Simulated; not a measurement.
**BN (P6_3mc): phonon inputs changed**

Wanted: the effect of changed and faulty phonon settings on BN (P6_3mc).

Method: DFT PBE+D3(BJ), scalar-relativistic, plane waves, PAW; PAW set soft_1.

## (1) Set-up

The structure is hexagonal, space group P6_3mc (No. 186). The conventional cell has a = 2.541 Å, b = 2.541 Å, c = 4.203 Å, α = 90.00°, β = 90.00°, γ = 120.00°. Nearest to B lie 4 N at 1.56 to 1.57 Å. Nearest to N lie 4 B at 1.56 to 1.57 Å. Farther neighbours and most contacts between anions are not listed.

## (2) Zone-centre response

The cell comes from relaxations at this level that are not shown. The zone centre comes first: it holds the modes that light can see, as far as symmetry allows. The response to a homogeneous field gives the Born charges and the dielectric tensor, and its change with displacement the Raman tensors.

input.yaml reads:

```yaml
crystal:
  lattice:
    - [2.5411685628, 0.0, 0.0]
    - [-1.2705842814, 2.2007165306, 0.0]
    - [0.0, 0.0, 4.2028638761]
  atoms:
    - { symbol: B, position: [0.6666666667, 0.3333333333, 0.9997643597] }
    - { symbol: B, position: [0.3333333333, 0.6666666667, 0.4997643597] }
    - { symbol: "N", position: [0.6666666667, 0.3333333333, 0.6252356403] }
    - { symbol: "N", position: [0.3333333333, 0.6666666667, 0.1252356403] }
kpoints:
  mp_grid: { grid: [12, 12, 8] }
hamiltonian:
  xc: pbe
  dispersion: d3bj
  pseudopotentials: { kind: paw, paw: { folder: soft_1 } }
scf:
  occupations: { method: fixed }
output:
  eigenvalues: true
phonons:
  method: dfpt
  dielectric: true
  rigid_motions: translations
  raman: true
```

The run is started by

```console
$ dft run input.yaml --threads 4 --pin off --max-ram 10240MiB --backend cpu --events-out ev --progress --plain --runs-dir out
```

Numbers of over 12 decimals in the logs are rounded to 6 here.

Output:

```text
Engine: dft, x86_64-unknown-linux-gnu
Pseudopotentials: kind: paw
Pseudopotential: B, paw, valence charge 3, recommended cutoff 420 eV (normal), soft_1/B.paw
Pseudopotential: N, paw, valence charge 5, recommended cutoff 420 eV (normal), soft_1/N.paw
Functional definition: PBE
  parameter kappa = 0.804
  parameter beta = 0.066725
  exchange = pbe_x(kappa = kappa, mu = beta*pi^2/3)
  correlation = pbe_c(beta = beta)
Crystal: 4 atoms, lattice volume = 23.504 Å³
Basis set: ecut = 420 eV, 465 PW (Γ), exchange–correlation on 36×36×60 points (8 copies of the dense FFT grid, shifted against one another)
Bands: 12, of which v1, the nominal top of the filled ones, is band 8 counted from 1 (7 counted from 0)
Symmetry: 12 space group operations
k-points: 320 of 1152 (irreducible under 2 space group operations, time reversal used)
Non-local potential: B, projectors of the file, l = 0: 2, l = 1: 2, l = 2: 1
Non-local potential: N, projectors of the file, l = 0: 2, l = 1: 2, l = 2: 1
PAW form: soft (Blöchl's): semilocal exchange-correlation on the pseudo side does not see the compensation charge
PAW one-centre angular grid: B, 110 points (default); XC on 64 Gauss nodes
PAW one-centre angular grid: N, 110 points (default); XC on 64 Gauss nodes
Initial density: superposition of atomic densities (chi_scale 0.1, normalization cell, long waves kept (reshape's long-wave potential 0.00 eV rms))
Initial wavefunctions: pseudopotential atomic-orbital guess
Functional: x = pbe(κ = 0.804, μ = 0.219515), c = pbe(β = 0.066725)
SCF iter   1: F=—  HF=-1086.664140 eV  |F-HF|=—  |Δ(HF+E_count)|=         —  Δρ=1.47e-1  dr2=4.12e0  ethr=3.10e-3  ⟨swp⟩=4.0  Hψ=17444  notcnv=0  defer=294
preconditioner: auto → none  [insulator: Δε(μ)=6.671 eV  Ē_g=18.211 eV  n_scr=2 (ndim 8)  ℏωp=30.6 eV  f_vac=0.000  ε∞_Penn≈3.8]
SCF iter   2: F=—  HF=-1085.437451 eV  |F-HF|=—  |Δ(HF+E_count)|=    1.23e0  Δρ=6.40e-2  dr2=5.25e-1  ethr=3.10e-3  ⟨swp⟩=2.2  Hψ=10189  notcnv=0  defer=211
SCF iter   3: F=—  HF=-1085.332115 eV  |F-HF|=—  |Δ(HF+E_count)|=   1.05e-1  Δρ=2.31e-2  dr2=7.45e-2  ethr=3.10e-3  ⟨swp⟩=2.4  Hψ=6606  notcnv=0  defer=587
SCF iter   4: F=—  HF=-1085.325995 eV  |F-HF|=—  |Δ(HF+E_count)|=   6.12e-3  Δρ=2.91e-3  dr2=7.68e-4  ethr=4.65e-4  ⟨swp⟩=3.0  Hψ=7044  notcnv=0  defer=636
SCF iter   5: F=—  HF=-1085.326258 eV  |F-HF|=—  |Δ(HF+E_count)|=   2.62e-4  Δρ=3.77e-4  dr2=1.92e-5  ethr=4.80e-6  ⟨swp⟩=2.9  Hψ=6921  notcnv=0  defer=636
SCF iter   6: F=—  HF=-1085.326254 eV  |F-HF|=—  |Δ(HF+E_count)|=   3.57e-6  Δρ=1.89e-5  dr2=2.16e-8  ethr=1.20e-7  ⟨swp⟩=2.1  Hψ=6074  notcnv=0  defer=6
SCF iter   7: F=—  HF=-1085.326254 eV  |F-HF|=—  |Δ(HF+E_count)|=   9.00e-8  Δρ=4.91e-6  dr2=3.48e-9  ethr=1.35e-10  ⟨swp⟩=2.0  Hψ=6326  notcnv=0
SCF iter   8: F=-1085.326254 eV  HF=-1085.326254 eV  |F-HF|=9.09e-13  |Δ(HF+E_count)|=   1.01e-9  Δρ=1.07e-7  dr2=1.82e-12  ethr=1.00e-12  ⟨swp⟩=5.7  Hψ=24381  notcnv=0
SCF 1 converged in 8 iterations: F = -1085.326254 eV  dr2 = 1.82e-12
  greatest PAW one-centre occupation: 0.790 electrons in one spin orbital (limit 2), on the N atom at site 3 (counted from 0), in its partial waves of l = 0
DFPT response loops at Γ: preconditioner auto → none (the input reference at scf.mixing.eps_inf says where Resta's filter doesn't serve); β = 0.50; Broyden in place of MSR1
── the response to a field inside a basis, on 12×12×8 k-points: an SCF that follows is theirs, and a resumed run solves both again ──
Bands: 9, of which v1, the nominal top of the filled ones, is band 8 counted from 1 (7 counted from 0)
k-points: 168 of 1152 (irreducible under 4 space group operations, time reversal used)
Initial density: handed on by an earlier stage of this run
Initial wavefunctions: pseudopotential atomic-orbital guess (no wavefunctions were taken with the density)
Eigensolver: Dense (168 Hₖ)
SCF iter   1: F=—  HF=-1085.328625 eV  |F-HF|=—  |Δ(HF+E_count)|=         —  Δρ=4.26e-4  dr2=5.13e-6  ethr=1.00e-1
preconditioner: auto → none  [insulator: Δε(μ)=5.471 eV  Ē_g=15.606 eV  n_scr=2 (ndim 8)  ℏωp=30.6 eV  f_vac=0.000  ε∞_Penn≈4.9]
SCF iter   2: F=—  HF=-1085.328633 eV  |F-HF|=—  |Δ(HF+E_count)|=   7.99e-6  Δρ=2.09e-4  dr2=1.32e-6  ethr=3.20e-8
SCF iter   3: F=—  HF=-1085.328636 eV  |F-HF|=—  |Δ(HF+E_count)|=   3.07e-6  Δρ=5.64e-5  dr2=3.77e-7  ethr=8.24e-9
SCF iter   4: F=—  HF=-1085.328636 eV  |F-HF|=—  |Δ(HF+E_count)|=   2.90e-8  Δρ=6.16e-6  dr2=2.57e-9  ethr=2.36e-9
SCF iter   5: F=-1085.328636 eV  HF=-1085.328636 eV  |F-HF|=1.41e-11  |Δ(HF+E_count)|=   1.50e-9  Δρ=5.17e-7  dr2=1.75e-11  ethr=1.61e-11
SCF 1 converged in 5 iterations: F = -1085.328636 eV  dr2 = 1.75e-11
DFPT response loops at Γ: mixed as the last ones told, above
DFPT response loops at Γ: mixed as the last ones told, above
DFPT response loops at Γ: mixed as the last ones told, above
SCF converged after 8 iterations
Free energy (F): -1085.326254 eV
Harris-Foulkes:  -1085.326254 eV  (|F-HF|=9.09e-13)
Internal energy: -1085.326254 eV  (E = F + TS)
E sigma→0 (E₀):  -1085.326254 eV
Fermi energy:    11.410837 eV
--- Per-component energies (eV) ---
  E_band       = 53.645280
  E_kinetic    = 368.043568
  E_local      = -318.515934  (includes V_loc(G=0)·N_el)
  E_nonlocal   = 84.447208
  E_hartree    = 98.679758
  E_xc         = -186.658055
  E_vxc        = -230.847748  (∫ρ·V_xc dr)
  E_paw        = -413.408906  (= ΣΔE_a)
  E_vpaw       = -46.843165  (= ΣTr[D̂ρ^β])
  E_aug_tail   = 0.001851  (compensation charges beyond the density's cutoff)
  E_ewald      = -717.074515
  E_disp       = -0.841230  (pairwise vdW)
  E_smearing   = -0.000000  (= −TS)
  E_closure    = -0.000000  (closes the sum)
  Σ components = -1085.326254   (vs F -1085.326254, Δ=0.00e0)
--- Band table (eV; the first three rows and the last of 320) ---
  k-point 0: bands = [... 4 lower, 9.2739, 11.1382, 11.4108, 11.4108, 19.8134, 19.8134, 20.0541, 20.9956]
  k-point 1: bands = [... 4 lower, 9.3406, 10.6148, 11.3090, 11.3090, 19.9273, 19.9273, 20.2820, 20.9925]
  k-point 2: bands = [... 4 lower, 9.5355, 9.5355, 11.0312, 11.0312, 20.2535, 20.2535, 20.6727, 20.9847]
  k-point 319: bands = [... 4 lower, 5.1401, 5.1401, 8.1147, 8.1147, 20.1629, 20.1629, 22.7084, 22.7084]
--- Phonons (Γ-DFPT): 4 representative perturbations + reference, on 320 of 1152 k-points (Σ response iterations 12) ---
  k mesh reduced under 2 symmetry operations, with k and −k counted as one. Each operation leaves every solved perturbation unchanged. A smaller set is not considered because the run solves the response to a homogeneous field
  ASR residual: 2.587e-5 → 0.000e0 eV/Å²; symmetrization residual: 3.862e-5 eV/Å²
  pairwise dispersion correction: d3bj (s6 = 1.0, s8 = 0.7875, a1 = 0.4289, a2_bohr = 4.4407), with the weights of each atom's references fixed at the reference crystal's, and the forces and stress that the weights' published response gives there kept as a pressure on the atom's counted neighbours (hamiltonian.dispersion)
  ASR residual per site (eV/Å²): 2.59e-5 2.59e-5 7.83e-6 7.83e-6
  Γ frequencies (cm⁻¹): 0.00 0.00 0.00 473.45 473.45 958.91 958.91 969.79 1024.62 1057.99 1057.99 1120.61
  ε∞ (high-frequency dielectric tensor):
        4.554674     0.000000     0.000000
       -0.000000     4.554674     0.000000
       -0.000000     0.000000     4.715939
  ε⁰ (static dielectric tensor: ions relaxed, cell fixed):
        6.636732    -0.000000     0.000000
       -0.000000     6.636732    -0.000000
        0.000000    -0.000000     7.179331
  ε⁰ − ε∞ (ionic part):
        2.082058    -0.000000     0.000000
       -0.000000     2.082058    -0.000000
        0.000000    -0.000000     2.463392
  softest optical mode at Γ: 473.45 cm⁻¹; the repairs (sum rule, projections) moved no ω² at Γ by more than (3.51 cm⁻¹)²
  Born effective charges Z* (e; rows j = field, columns β = displacement):
    site 0:
         1.84282    0.00000   -0.00000
         0.00000    1.84282    0.00000
         0.00000    0.00000    1.94127
    site 1:
         1.84282   -0.00000   -0.00000
         0.00000    1.84282    0.00000
        -0.00000    0.00000    1.94127
    site 2:
        -1.84282   -0.00000    0.00000
         0.00000   -1.84282   -0.00000
         0.00000   -0.00000   -1.94127
    site 3:
        -1.84282    0.00000    0.00000
         0.00000   -1.84282   -0.00000
         0.00000   -0.00000   -1.94127
  Z* charge neutrality: 1.243e-5 e pre-enforcement
  k-mesh period / interband length: 33.6 Å / 1.43 Å = 23.49 at k = (0.0000, 0.0000, 0.0000), direct gap 8.403 eV — 14 or more, which is no proof of convergence
  Raman tensors (in the event stream and the table raman_tensors.tsv): an entry may err by 1.4e-3 Å², one of the second-order susceptibility by 3.7e-3 pm/V (basis, points and sum rule); their sum over the sites missed zero by 7.187e-6 Å² ahead of its enforcement
  optical modes at Γ without the LO–TO term, one row a degenerate level:
      ω (cm⁻¹)  modes    IR ((D/Å)²/amu)  static Raman (Å⁴/amu)  depolarisation
        473.45      2             0.0000                 0.0300           0.750
        958.91      2             0.0000                 7.9126           0.750
        969.79      1             0.0000                 0.0000               —
       1024.62      1            28.4999                19.4433           0.719
       1057.99      2            51.3650                 6.2984           0.750
       1120.61      1             0.0000                 0.0000               —
  optical modes at Γ + LO–TO along q̂ = [1.0000, 0.0000, 0.0000]:
      ω (cm⁻¹)  modes    IR ((D/Å)²/amu)  static Raman (Å⁴/amu)  depolarisation
        473.45      2             0.0000                 0.0300           0.750
        958.91      2             0.0000                 7.9126           0.750
        969.79      1             0.0000                 0.0000               —
       1024.62      1            28.4999                19.4433           0.719
       1057.99      1            25.6825                 3.1492           0.750
       1120.61      1             0.0000                 0.0000               —
       1277.11      1            25.6825                 6.8691           0.750
  optical modes at Γ + LO–TO along q̂ = [0.0000, 1.0000, 0.0000]:
      ω (cm⁻¹)  modes    IR ((D/Å)²/amu)  static Raman (Å⁴/amu)  depolarisation
        473.45      2             0.0000                 0.0300           0.750
        958.91      2             0.0000                 7.9126           0.750
        969.79      1             0.0000                 0.0000               —
       1024.62      1            28.4999                19.4433           0.719
       1057.99      1            25.6825                 3.1492           0.750
       1120.61      1             0.0000                 0.0000               —
       1277.11      1            25.6825                 6.8691           0.750
  optical modes at Γ + LO–TO along q̂ = [0.0000, 0.0000, 1.0000]:
      ω (cm⁻¹)  modes    IR ((D/Å)²/amu)  static Raman (Å⁴/amu)  depolarisation
        473.45      2             0.0000                 0.0300           0.750
        958.91      2             0.0000                 7.9126           0.750
        969.79      1             0.0000                 0.0000               —
       1057.99      2            51.3650                 6.2984           0.750
       1120.61      1             0.0000                 0.0000               —
       1264.22      1            28.4999                34.3582           0.733
```

Wall time 55 s (4 threads of Intel Xeon Platinum 8375C at 2.90GHz (Ice Lake), shared host); peak memory 1.4 GiB.

In the SCF lines HF is the Harris–Foulkes energy and dr2 the Hartree energy of the density residual, in eV; the loop may stop once dr2 is under the threshold and the program's other checks hold. Hψ counts applications of the Hamiltonian.

Numbers from this step:

```yaml
gap_on_the_k_mesh: 5.193 eV
volume_per_atom: 5.876 Å³
sum_rule_residual_before_enforcement: 2.59e-5 eV/Å²
miss_of_the_charge_sum_rule: 1.24e-5 e
point_group: 6mm
highest_optical_mode_at_the_zone_centre_no_lo_to_term: 1121 cm⁻¹
lowest_optical_zone_centre_mode: 473.4 cm⁻¹
mean_high_frequency_dielectric_constant: 4.608
largest_born_charge_third_of_the_trace: 1.876 e
mean_static_dielectric_constant: 6.818
top_of_the_zone_centre_spectrum_with_the_field: 1277 cm⁻¹
```

Without the LO-TO term. Patterns of degenerate modes are one choice out of their space. Modes at Γ, with each element's share of the kinetic energy:

```csv
mode,frequency (cm⁻¹),symmetry,B %,N %
1,0.0,acoustic,44,56
2,0.0,acoustic,44,56
3,0.0,acoustic,44,56
4,473.4,E2,40,60
5,473.4,E2,40,60
6,958.9,E2,60,40
7,958.9,E2,60,40
8,969.8,B1,24,76
9,1024.6,A1,56,44
10,1058.0,E1,56,44
11,1058.0,E1,56,44
12,1120.6,B1,76,24
```

Displacements in mode 4 (473.4 cm⁻¹), the largest set to 1:
```
B1   0.94  0.00  0.00
B2  -0.94  0.00  0.00
N3  -1.00  0.00  0.00
N4   1.00  0.00  0.00
```

Displacements in mode 6 (958.9 cm⁻¹), the largest set to 1:
```
B1  -1.00  0.01  0.00
B2   1.00 -0.01  0.00
N3  -0.72  0.01  0.00
N4   0.72 -0.01  0.00
```

Before it was imposed, the acoustic sum rule was missed by 2.6e-5 eV/Å² and the charge sum rule by 1.2e-5 e. Small misses are needed for a sound result but don't prove that mesh and cutoff are converged. The lowest optical mode is real, 473 cm⁻¹.

(Continued in part 2 of 3.)

[Logs are printed without paths, hosts, clocks, repeated set-up lines and the standing remarks that a program may print on its own settings, such as how far it seeks lower states.]

[Hosts, paths, dates, database ids (printed as entryN), source tags and the programs' standing remarks are cut or masked in the printed files.]
